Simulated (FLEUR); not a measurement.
# GdSe: which magnetic order is lowest

Aim: find out whether GdSe carries moments, and which collinear order costs least.

Main program and level: FLEUR MaX-R8.1; PBE with U = 6 eV on Gd f; all-electron FLAPW, Dirac cores, scalar-relativistic bands.

Report form: the programs' logs are mostly left out.

## (1) Set-up

Symmetry: Fm-3m, No. 225, cubic system. The conventional cell has a = 5.771 Å, b = 5.771 Å, c = 5.771 Å, α = 90.00°, β = 90.00°, γ = 90.00°. Gd has 6 Se at 2.89 Å nearest. Nearest to Se lie 6 Gd at 2.89 Å. Farther neighbours and most contacts between anions are not listed.

Structure file:

```xyz
2
Lattice="0.0000 2.8855 2.8855 2.8855 0.0000 2.8855 2.8855 2.8855 0.0000" Properties=species:S:1:pos:R:3 pbc="T T T"
Gd    0.0000    0.0000    0.0000
Se    2.8855    2.8855    2.8855
```

## (2) Run 1 (ferro +)

The parallel start is the test of whether parallel moments hold. The U counters the self-interaction that shrinks the moments of a localised shell.

The file n_mmp_mat seeds the f occupations with whole cubic orbitals by Hund's first rule, so that the U acts from the first pass. inpgen writes inp.xml from crystal.txt; cutoffs, mixing, functional, smearing and local orbitals are then set in the file. The k list default-1 (kpts.xml, not shown) is a Γ-centred 8×8×8 mesh; where the ranks do not divide the number of points, some are split in two of half the weight.

inp.xml

```
<?xml version="1.0" encoding="UTF-8" standalone="no"?>
<fleurInput fleurInputVersion="0.39">
   <comment>
      GdSe
   </comment>
   <calculationSetup>
      <cutoffs Kmax="3.6" Gmax="10.8" GmaxXC="10.8" numbands="0"/>
      <scfLoop itmax="120" minDistance="0.0001" maxIterBroyd="15" imix="Anderson" alpha="0.05" precondParam="0.0" spinf="2.0" sdNocoIR="T"/>
      <coreElectrons ctail="T" frcor="F" kcrel="0" coretail_lmax="0"/>
      <xcFunctional name="pbe" relativisticCorrections="F"/>
      <magnetism jspins="2"/>
      <soc l_soc="F" theta="0.0" phi="0.0" spav="F"/>
      <expertModes spex="0" secvar="F"/>
      <geometryOptimization l_f="F" forcealpha="1.0" forcemix="BFGS" epsdisp="0.00001" epsforce="0.00001"/>
      <ldaU l_linMix="F" mixParam="0.05" spinf="1.0"/>
   </calculationSetup>
   <cell>
      <bzIntegration valenceElectrons="34.0" mode="hist" fermiSmearingEnergy="0.00183747">
         <kPointListSelection listName="default-1"/>
         <xi:include xmlns:xi="http://www.w3.org/2001/XInclude" href="kpts.xml"> </xi:include>
      </bzIntegration>
      <xi:include xmlns:xi="http://www.w3.org/2001/XInclude" href="sym.xml"> </xi:include>
      <bulkLattice scale="1.0">
         <bravaisMatrix>
            <row-1>    0.0000000000000000     5.4528047325332993     5.4528047325332993</row-1>
            <row-2>    5.4528047325332993     0.0000000000000000     5.4528047325332993</row-2>
            <row-3>    5.4528047325332993     5.4528047325332993     0.0000000000000000</row-3>
         </bravaisMatrix>
      </bulkLattice>
   </cell>
   <atomSpecies>
      <species name="Gadolinium7.000" element="Gd" atomicNumber="64">
         <mtSphere radius="2.66" gridPoints="879" logIncrement="0.015"/>
         <atomicCutoffs lmax="10" lnonsphr="8"/>
         <electronConfig flipSpins="F">
            <coreConfig>(1s1/2) (2s1/2) (2p1/2) (2p3/2) (3s1/2) (3p1/2) (3p3/2) (4s1/2) (3d3/2) (3d5/2) (4p1/2) (4p3/2) (4d3/2) (4d5/2)</coreConfig>
            <valenceConfig>(5s1/2) (5p1/2) (5p3/2) (6s1/2) (4f5/2) (4f7/2) (5d3/2) (5d5/2)</valenceConfig>
            <stateOccupation state="(4f5/2)" spinUp="2.5" spinDown="0.5"/>
            <stateOccupation state="(4f7/2)" spinUp="4.0" spinDown="0.0"/>
            <stateOccupation state="(5d3/2)" spinUp="0.4" spinDown="0.0"/>
            <stateOccupation state="(5d5/2)" spinUp="0.6" spinDown="0.0"/>
         </electronConfig>
         <energyParameters s="6" p="6" d="5" f="4"/>
         <ldaU l="3" U="6.0" J="0.0" l_amf="F"/>
         <lo type="SCLO" l="0" n="5" eDeriv="0"/>
         <lo type="SCLO" l="1" n="5" eDeriv="0"/>
      </species>
      <species name="Selenium (Se)" element="Se" atomicNumber="34">
         <mtSphere radius="2.66" gridPoints="879" logIncrement="0.014"/>
         <atomicCutoffs lmax="10" lnonsphr="8"/>
         <electronConfig flipSpins="F">
            <coreConfig>(1s1/2) (2s1/2) (2p1/2) (2p3/2) (3s1/2) (3p1/2) (3p3/2)</coreConfig>
            <valenceConfig>(4s1/2) (3d3/2) (3d5/2) (4p1/2) (4p3/2)</valenceConfig>
            <stateOccupation state="(4p1/2)" spinUp="0.666667" spinDown="0.666667"/>
            <stateOccupation state="(4p3/2)" spinUp="1.333333" spinDown="1.333333"/>
         </electronConfig>
         <energyParameters s="4" p="4" d="3" f="4"/>
      </species>
   </atomSpecies>
   <atomGroups>
      <atomGroup species="Gadolinium7.000">
         <relPos label="                   1">.0000000000 .0000000000 .0000000000</relPos>
         <force calculate="T" relaxXYZ="TTT"/>
      </atomGroup>
      <atomGroup species="Selenium (Se)">
         <relPos label="                   2">1.000/2.000 1.000/2.000 1.000/2.000</relPos>
         <force calculate="T" relaxXYZ="TTT"/>
      </atomGroup>
   </atomGroups>
   <output dos="F" band="F" slice="F">
      <bandDOS minEnergy="-.5*Htr" maxEnergy="0.5*Htr" sigma="0.015" storeEVData="T"/>
      <plotting iplot="0" polar="F">
         <plot TwoD="T" vec1="  1.0  0.0  0.0" vec2="  0.0  1.0  0.0" vec3="  0.0  0.0  1.0" zero="  0.0  0.0  0.0" file="plot"/>
      </plotting>
      <moessbauerParams electricFieldGradient="F" isomerShift="F" coreHyperfine="F" valenceHyperfine="F"/>
   </output>
</fleurInput>
```

crystal.txt

```
GdSe
&input film=F cartesian=F /
0.00000000000  2.88550000000  2.88550000000
2.88550000000  0.00000000000  2.88550000000
2.88550000000  2.88550000000  0.00000000000
1.8897261246
1.0 1.0 1.0

2
64 0.00000000000  0.00000000000  0.00000000000 : 7.000
34 0.50000000000  0.50000000000  0.50000000000

&kpt div1=8 div2=8 div3=8 gamma=T /
```

Started as:

```sh
OMP_NUM_THREADS=1 inpgen -f crystal.txt > inpgen.log  # inp.xml is then edited as shown
OMP_NUM_THREADS=1 mpirun -n 4 fleur_MPI > fleur.log
```

Wall time 16 s (4 MPI ranks of Intel Xeon Platinum 8488C (Sapphire Rapids), shared host); peak memory 0.27 GiB.

Read from the output:

```yaml
free_energy: -373092.0763 eV
program_s_band_gap_on_this_mesh_in_a_metal_only_a_level_spacing: 0.02240 eV
magnetization: 7.388 μB
final_state: ferromagnetic
largest_moment: 7.203 μB
```

After 19 cycles the largest moment stands at 7.20 μB.

## (3) Order 2, typed as antiferro q=(0,0,1/2) +-

Reversing part of the moments tests the sign of the couplings between them.

This order needs a doubled cell of 4 atoms. The mesh is halved along the doubled vector, so that both cells sample the same points. The k list default-1 (kpts.xml, not shown) is a Γ-centred 8×8×4 mesh.

Edit inp.xml of step 2 so:

```diff
@@ -17,3 +17,3 @@
    <cell>
-      <bzIntegration valenceElectrons="34.0" mode="hist" fermiSmearingEnergy="0.00183747">
+      <bzIntegration valenceElectrons="68.0" mode="hist" fermiSmearingEnergy="0.00183747">
          <kPointListSelection listName="default-1"/>
@@ -26,3 +26,3 @@
             <row-2>    5.4528047325332993     0.0000000000000000     5.4528047325332993</row-2>
-            <row-3>    5.4528047325332993     5.4528047325332993     0.0000000000000000</row-3>
+            <row-3>   10.9056094650665987    10.9056094650665987     0.0000000000000000</row-3>
          </bravaisMatrix>
@@ -41,2 +41,18 @@
             <stateOccupation state="(5d5/2)" spinUp="0.6" spinDown="0.0"/>
+         </electronConfig>
+         <energyParameters s="6" p="6" d="5" f="4"/>
+         <ldaU l="3" U="6.0" J="0.0" l_amf="F"/>
+         <lo type="SCLO" l="0" n="5" eDeriv="0"/>
+         <lo type="SCLO" l="1" n="5" eDeriv="0"/>
+      </species>
+      <species name="Gadolinium-7.000" element="Gd" atomicNumber="64">
+         <mtSphere radius="2.66" gridPoints="879" logIncrement="0.015"/>
+         <atomicCutoffs lmax="10" lnonsphr="8"/>
+         <electronConfig flipSpins="F">
+            <coreConfig>(1s1/2) (2s1/2) (2p1/2) (2p3/2) (3s1/2) (3p1/2) (3p3/2) (4s1/2) (3d3/2) (3d5/2) (4p1/2) (4p3/2) (4d3/2) (4d5/2)</coreConfig>
+            <valenceConfig>(5s1/2) (5p1/2) (5p3/2) (6s1/2) (4f5/2) (4f7/2) (5d3/2) (5d5/2)</valenceConfig>
+            <stateOccupation state="(4f5/2)" spinUp="0.5" spinDown="2.5"/>
+            <stateOccupation state="(4f7/2)" spinUp="0.0" spinDown="4.0"/>
+            <stateOccupation state="(5d3/2)" spinUp="0.0" spinDown="0.4"/>
+            <stateOccupation state="(5d5/2)" spinUp="0.0" spinDown="0.6"/>
          </electronConfig>
@@ -64,4 +80,9 @@
       </atomGroup>
+      <atomGroup species="Gadolinium-7.000">
+         <relPos label="                   2">.0000000000 .0000000000 1.000/2.000</relPos>
+         <force calculate="T" relaxXYZ="TTT"/>
+      </atomGroup>
       <atomGroup species="Selenium (Se)">
-         <relPos label="                   2">1.000/2.000 1.000/2.000 1.000/2.000</relPos>
+         <relPos label="                   3">1.000/2.000 1.000/2.000 1.000/4.000</relPos>
+         <relPos label="                   4">1.000/2.000 1.000/2.000 -1.000/4.000</relPos>
          <force calculate="T" relaxXYZ="TTT"/>
```

crystal.txt

```
GdSe
&input film=F cartesian=F /
0.00000000000  2.88550000000  2.88550000000
2.88550000000  0.00000000000  2.88550000000
5.77100000000  5.77100000000  0.00000000000
1.8897261246
1.0 1.0 1.0

4
64 0.00000000000  0.00000000000  0.00000000000 : 7.000
64 0.00000000000  0.00000000000  0.50000000000 : -7.000
34 0.50000000000  0.50000000000  0.25000000000
34 0.50000000000  0.50000000000  0.75000000000

&kpt div1=8 div2=8 div3=4 gamma=T /
```

Elapsed: 99 s, on 4 MPI ranks; peak memory 0.55 GiB.

Spin moment in the muffin-tin sphere by atom:

| atom | spin moment in the muffin-tin sphere (μB) |
| --- | --- |
| Gd1 | 7.23 |
| Gd2 | -7.23 |
| Se3 | 0.00 |
| Se4 | 0.00 |

Numbers from this step:

| Property | Result |
| --- | --- |
| free energy | -746184.2117 eV |
| program's band gap on this mesh (in a metal only a level spacing) | 1.99e-5 eV |
| magnetization | 0 μB |
| final state | antiferromagnetic |

It lies 29.5 meV a seeded atom under the first start, and its largest moment is 7.23 μB against 7.20 μB.

## (4) Run 3 (antiferro q=(0,1/2,1/2) +-)

The cell is doubled to 4 atoms to hold this order. The mesh is halved along the doubled vector, so that both cells sample the same points. The k list default-1 (kpts.xml, not shown) is a Γ-centred 8×4×8 mesh.

Edit inp.xml of step 3 so:

```diff
@@ -25,4 +25,4 @@
             <row-1>    0.0000000000000000     5.4528047325332993     5.4528047325332993</row-1>
-            <row-2>    5.4528047325332993     0.0000000000000000     5.4528047325332993</row-2>
-            <row-3>   10.9056094650665987    10.9056094650665987     0.0000000000000000</row-3>
+            <row-2>   10.9056094650665987     0.0000000000000000    10.9056094650665987</row-2>
+            <row-3>   10.9056094650665987     5.4528047325332993     5.4528047325332993</row-3>
          </bravaisMatrix>
@@ -81,3 +81,3 @@
       <atomGroup species="Gadolinium-7.000">
-         <relPos label="                   2">.0000000000 .0000000000 1.000/2.000</relPos>
+         <relPos label="                   2">.0000000000 1.000/2.000 .0000000000</relPos>
          <force calculate="T" relaxXYZ="TTT"/>
@@ -85,4 +85,7 @@
       <atomGroup species="Selenium (Se)">
-         <relPos label="                   3">1.000/2.000 1.000/2.000 1.000/4.000</relPos>
-         <relPos label="                   4">1.000/2.000 1.000/2.000 -1.000/4.000</relPos>
+         <relPos label="                   3">1.000/2.000 .0000000000 1.000/2.000</relPos>
+         <force calculate="T" relaxXYZ="TTT"/>
+      </atomGroup>
+      <atomGroup species="Selenium (Se)">
+         <relPos label="                   4">1.000/2.000 1.000/2.000 1.000/2.000</relPos>
          <force calculate="T" relaxXYZ="TTT"/>
```

crystal.txt

```
GdSe
&input film=F cartesian=F /
0.00000000000  2.88550000000  2.88550000000
5.77100000000  0.00000000000  5.77100000000
5.77100000000  2.88550000000  2.88550000000
1.8897261246
1.0 1.0 1.0

4
64 0.00000000000  0.00000000000  0.00000000000 : 7.000
64 0.00000000000  0.50000000000  0.00000000000 : -7.000
34 0.50000000000  0.00000000000  0.50000000000
34 0.50000000000  0.50000000000  0.50000000000

&kpt div1=8 div2=4 div3=8 gamma=T /
```

Elapsed: 2 min, on 4 MPI ranks; peak memory 0.53 GiB.

Spin moment in the muffin-tin sphere by atom:

| atom | spin moment in the muffin-tin sphere (μB) |
| --- | --- |
| Gd1 | 7.16 |
| Gd2 | -7.16 |
| Se3 | 0.01 |
| Se4 | -0.01 |

This step gave:

```yaml
free_energy: -746184.1580 eV
magnetization: 0 μB
final_state: antiferromagnetic
```

It lies 2.65 meV a seeded atom under the first start, and its largest moment is 7.16 μB against 7.20 μB.

## (5) Run 4 (no spin polarisation)

A spinless run shows what the cell costs with no moments; under a U that can hold a penalty on part-filled orbitals beside the lost exchange.

The k list default-1 (kpts.xml, not shown) is a Γ-centred 8×8×8 mesh.

inp.xml

```
<?xml version="1.0" encoding="UTF-8" standalone="no"?>
<fleurInput fleurInputVersion="0.39">
   <comment>
      GdSe
   </comment>
   <calculationSetup>
      <cutoffs Kmax="3.6" Gmax="10.8" GmaxXC="10.8" numbands="0"/>
      <scfLoop itmax="120" minDistance="0.0001" maxIterBroyd="15" imix="Anderson" alpha="0.05" precondParam="0.0" spinf="2.0" sdNocoIR="T"/>
      <coreElectrons ctail="T" frcor="F" kcrel="0" coretail_lmax="0"/>
      <xcFunctional name="pbe" relativisticCorrections="F"/>
      <magnetism jspins="1"/>
      <soc l_soc="F" theta="0.0" phi="0.0" spav="F"/>
      <expertModes spex="0" secvar="F"/>
      <geometryOptimization l_f="F" forcealpha="1.0" forcemix="BFGS" epsdisp="0.00001" epsforce="0.00001"/>
      <ldaU l_linMix="F" mixParam="0.05" spinf="1.0"/>
   </calculationSetup>
   <cell>
      <bzIntegration valenceElectrons="34.0" mode="hist" fermiSmearingEnergy="0.00183747">
         <kPointListSelection listName="default-1"/>
         <xi:include xmlns:xi="http://www.w3.org/2001/XInclude" href="kpts.xml"> </xi:include>
      </bzIntegration>
      <xi:include xmlns:xi="http://www.w3.org/2001/XInclude" href="sym.xml"> </xi:include>
      <bulkLattice scale="1.0">
         <bravaisMatrix>
            <row-1>    0.0000000000000000     5.4528047325332993     5.4528047325332993</row-1>
            <row-2>    5.4528047325332993     0.0000000000000000     5.4528047325332993</row-2>
            <row-3>    5.4528047325332993     5.4528047325332993     0.0000000000000000</row-3>
         </bravaisMatrix>
      </bulkLattice>
   </cell>
   <atomSpecies>
      <species name="Gadolinium (Gd)" element="Gd" atomicNumber="64">
         <mtSphere radius="2.66" gridPoints="879" logIncrement="0.015"/>
         <atomicCutoffs lmax="10" lnonsphr="8"/>
         <electronConfig flipSpins="F">
            <coreConfig>(1s1/2) (2s1/2) (2p1/2) (2p3/2) (3s1/2) (3p1/2) (3p3/2) (4s1/2) (3d3/2) (3d5/2) (4p1/2) (4p3/2) (4d3/2) (4d5/2)</coreConfig>
            <valenceConfig>(5s1/2) (5p1/2) (5p3/2) (6s1/2) (4f5/2) (4f7/2) (5d3/2) (5d5/2)</valenceConfig>
            <stateOccupation state="(4f5/2)" spinUp="1.500000" spinDown="1.500000"/>
            <stateOccupation state="(4f7/2)" spinUp="2.000000" spinDown="2.000000"/>
            <stateOccupation state="(5d3/2)" spinUp="0.200000" spinDown="0.200000"/>
            <stateOccupation state="(5d5/2)" spinUp="0.300000" spinDown="0.300000"/>
         </electronConfig>
         <energyParameters s="6" p="6" d="5" f="4"/>
         <ldaU l="3" U="6.0" J="0.0" l_amf="F"/>
         <lo type="SCLO" l="0" n="5" eDeriv="0"/>
         <lo type="SCLO" l="1" n="5" eDeriv="0"/>
      </species>
      <species name="Selenium (Se)" element="Se" atomicNumber="34">
         <mtSphere radius="2.66" gridPoints="879" logIncrement="0.014"/>
         <atomicCutoffs lmax="10" lnonsphr="8"/>
         <electronConfig flipSpins="F">
            <coreConfig>(1s1/2) (2s1/2) (2p1/2) (2p3/2) (3s1/2) (3p1/2) (3p3/2)</coreConfig>
            <valenceConfig>(4s1/2) (3d3/2) (3d5/2) (4p1/2) (4p3/2)</valenceConfig>
            <stateOccupation state="(4p1/2)" spinUp="0.666667" spinDown="0.666667"/>
            <stateOccupation state="(4p3/2)" spinUp="1.333333" spinDown="1.333333"/>
         </electronConfig>
         <energyParameters s="4" p="4" d="3" f="4"/>
      </species>
   </atomSpecies>
   <atomGroups>
      <atomGroup species="Gadolinium (Gd)">
         <relPos label="                   1">.0000000000 .0000000000 .0000000000</relPos>
         <force calculate="T" relaxXYZ="TTT"/>
      </atomGroup>
      <atomGroup species="Selenium (Se)">
         <relPos label="                   2">1.000/2.000 1.000/2.000 1.000/2.000</relPos>
         <force calculate="T" relaxXYZ="TTT"/>
      </atomGroup>
   </atomGroups>
   <output dos="F" band="F" slice="F">
      <bandDOS minEnergy="-.5*Htr" maxEnergy="0.5*Htr" sigma="0.015" storeEVData="T"/>
      <plotting iplot="0" polar="F">
         <plot TwoD="T" vec1="  1.0  0.0  0.0" vec2="  0.0  1.0  0.0" vec3="  0.0  0.0  1.0" zero="  0.0  0.0  0.0" file="plot"/>
      </plotting>
      <moessbauerParams electricFieldGradient="F" isomerShift="F" coreHyperfine="F" valenceHyperfine="F"/>
   </output>
</fleurInput>
```

crystal.txt

```
GdSe
&input film=F cartesian=F /
0.00000000000  2.88550000000  2.88550000000
2.88550000000  0.00000000000  2.88550000000
2.88550000000  2.88550000000  0.00000000000
1.8897261246
1.0 1.0 1.0

2
64 0.00000000000  0.00000000000  0.00000000000
34 0.50000000000  0.50000000000  0.50000000000

&kpt div1=8 div2=8 div3=8 gamma=T /
```

Wall time 13 s (4 MPI ranks); peak memory 0.25 GiB.

Read from the output:

```yaml
free_energy: -373083.0473 eV
program_s_band_gap_on_this_mesh_in_a_metal_only_a_level_spacing: 0.2722 eV
final_state: non-magnetic (no spin polarisation)
```

It lies 9029 meV a seeded atom over the first start.

## (6) The states side by side

Free energies are divided by the number of seeded atoms, so that cells of unlike size compare. Wavevectors q in the names are fractions of the primitive cell's reciprocal vectors.

Orders:

| start | final state | typed order kept | energy over the lowest (meV a seeded atom) | largest sphere moment (μB) | net moment (μB a primitive cell) | mesh matched | CPU time (s) |
| --- | --- | --- | --- | --- | --- | --- | --- |
| ferro + | ferromagnetic | yes | 29.54 | 7.203 | 7.388 | yes | 62.69 |
| antiferro q=(0,0,1/2) +- | antiferromagnetic | yes | 0 | 7.226 | 0 | yes | 394.8 |
| antiferro q=(0,1/2,1/2) +- | antiferromagnetic | yes | 26.88 | 7.164 | 0 | yes | 478.1 |
| no spin polarisation | non-magnetic | - | 9059 | 0 | 0 | yes | 50.55 |

## (7) Results

| Quantity | Value |
| --- | --- |
| lowest state found | antiferromagnetic (typed antiferro q=(0,0,1/2) +-) |
| largest site spin moment | 7.23 μB |
| next finished state | antiferromagnetic, 26.9 meV a seeded atom higher |
| spinless run over the lowest (under a U no clean measure of the moments) | 9059 meV a seeded atom |

**Reading.** The lowest state found is antiferromagnetic, reached from the start antiferro q=(0,0,1/2) +-, with moments up to 7.23 μB. The next finished state costs 27 meV a seeded atom. Under a U a spinless run can be left with part-filled orbitals, which the U penalises, or fall into a low-spin state, so its energy is no clean measure of what the moments gain. Only 4 starts were tried; other patterns of signs, canted and longer-period orders were not. The f shell is half filled, so the spin-only picture is fair.

[Logs and program files are shortened in this print: banners, set-up blocks, solver, clock and traceback lines can be left out without a mark of their own.]

[Logs are printed without paths, hosts, clocks, repeated set-up lines and the standing remarks that a program may print on its own settings, such as how far it seeks lower states.]

[Hosts, paths, dates, database ids (printed as entryN), source tags and the programs' standing remarks are cut or masked in the printed files.]

[Where a cell is said to come from a database of computed structures, the database is the Materials Project.]
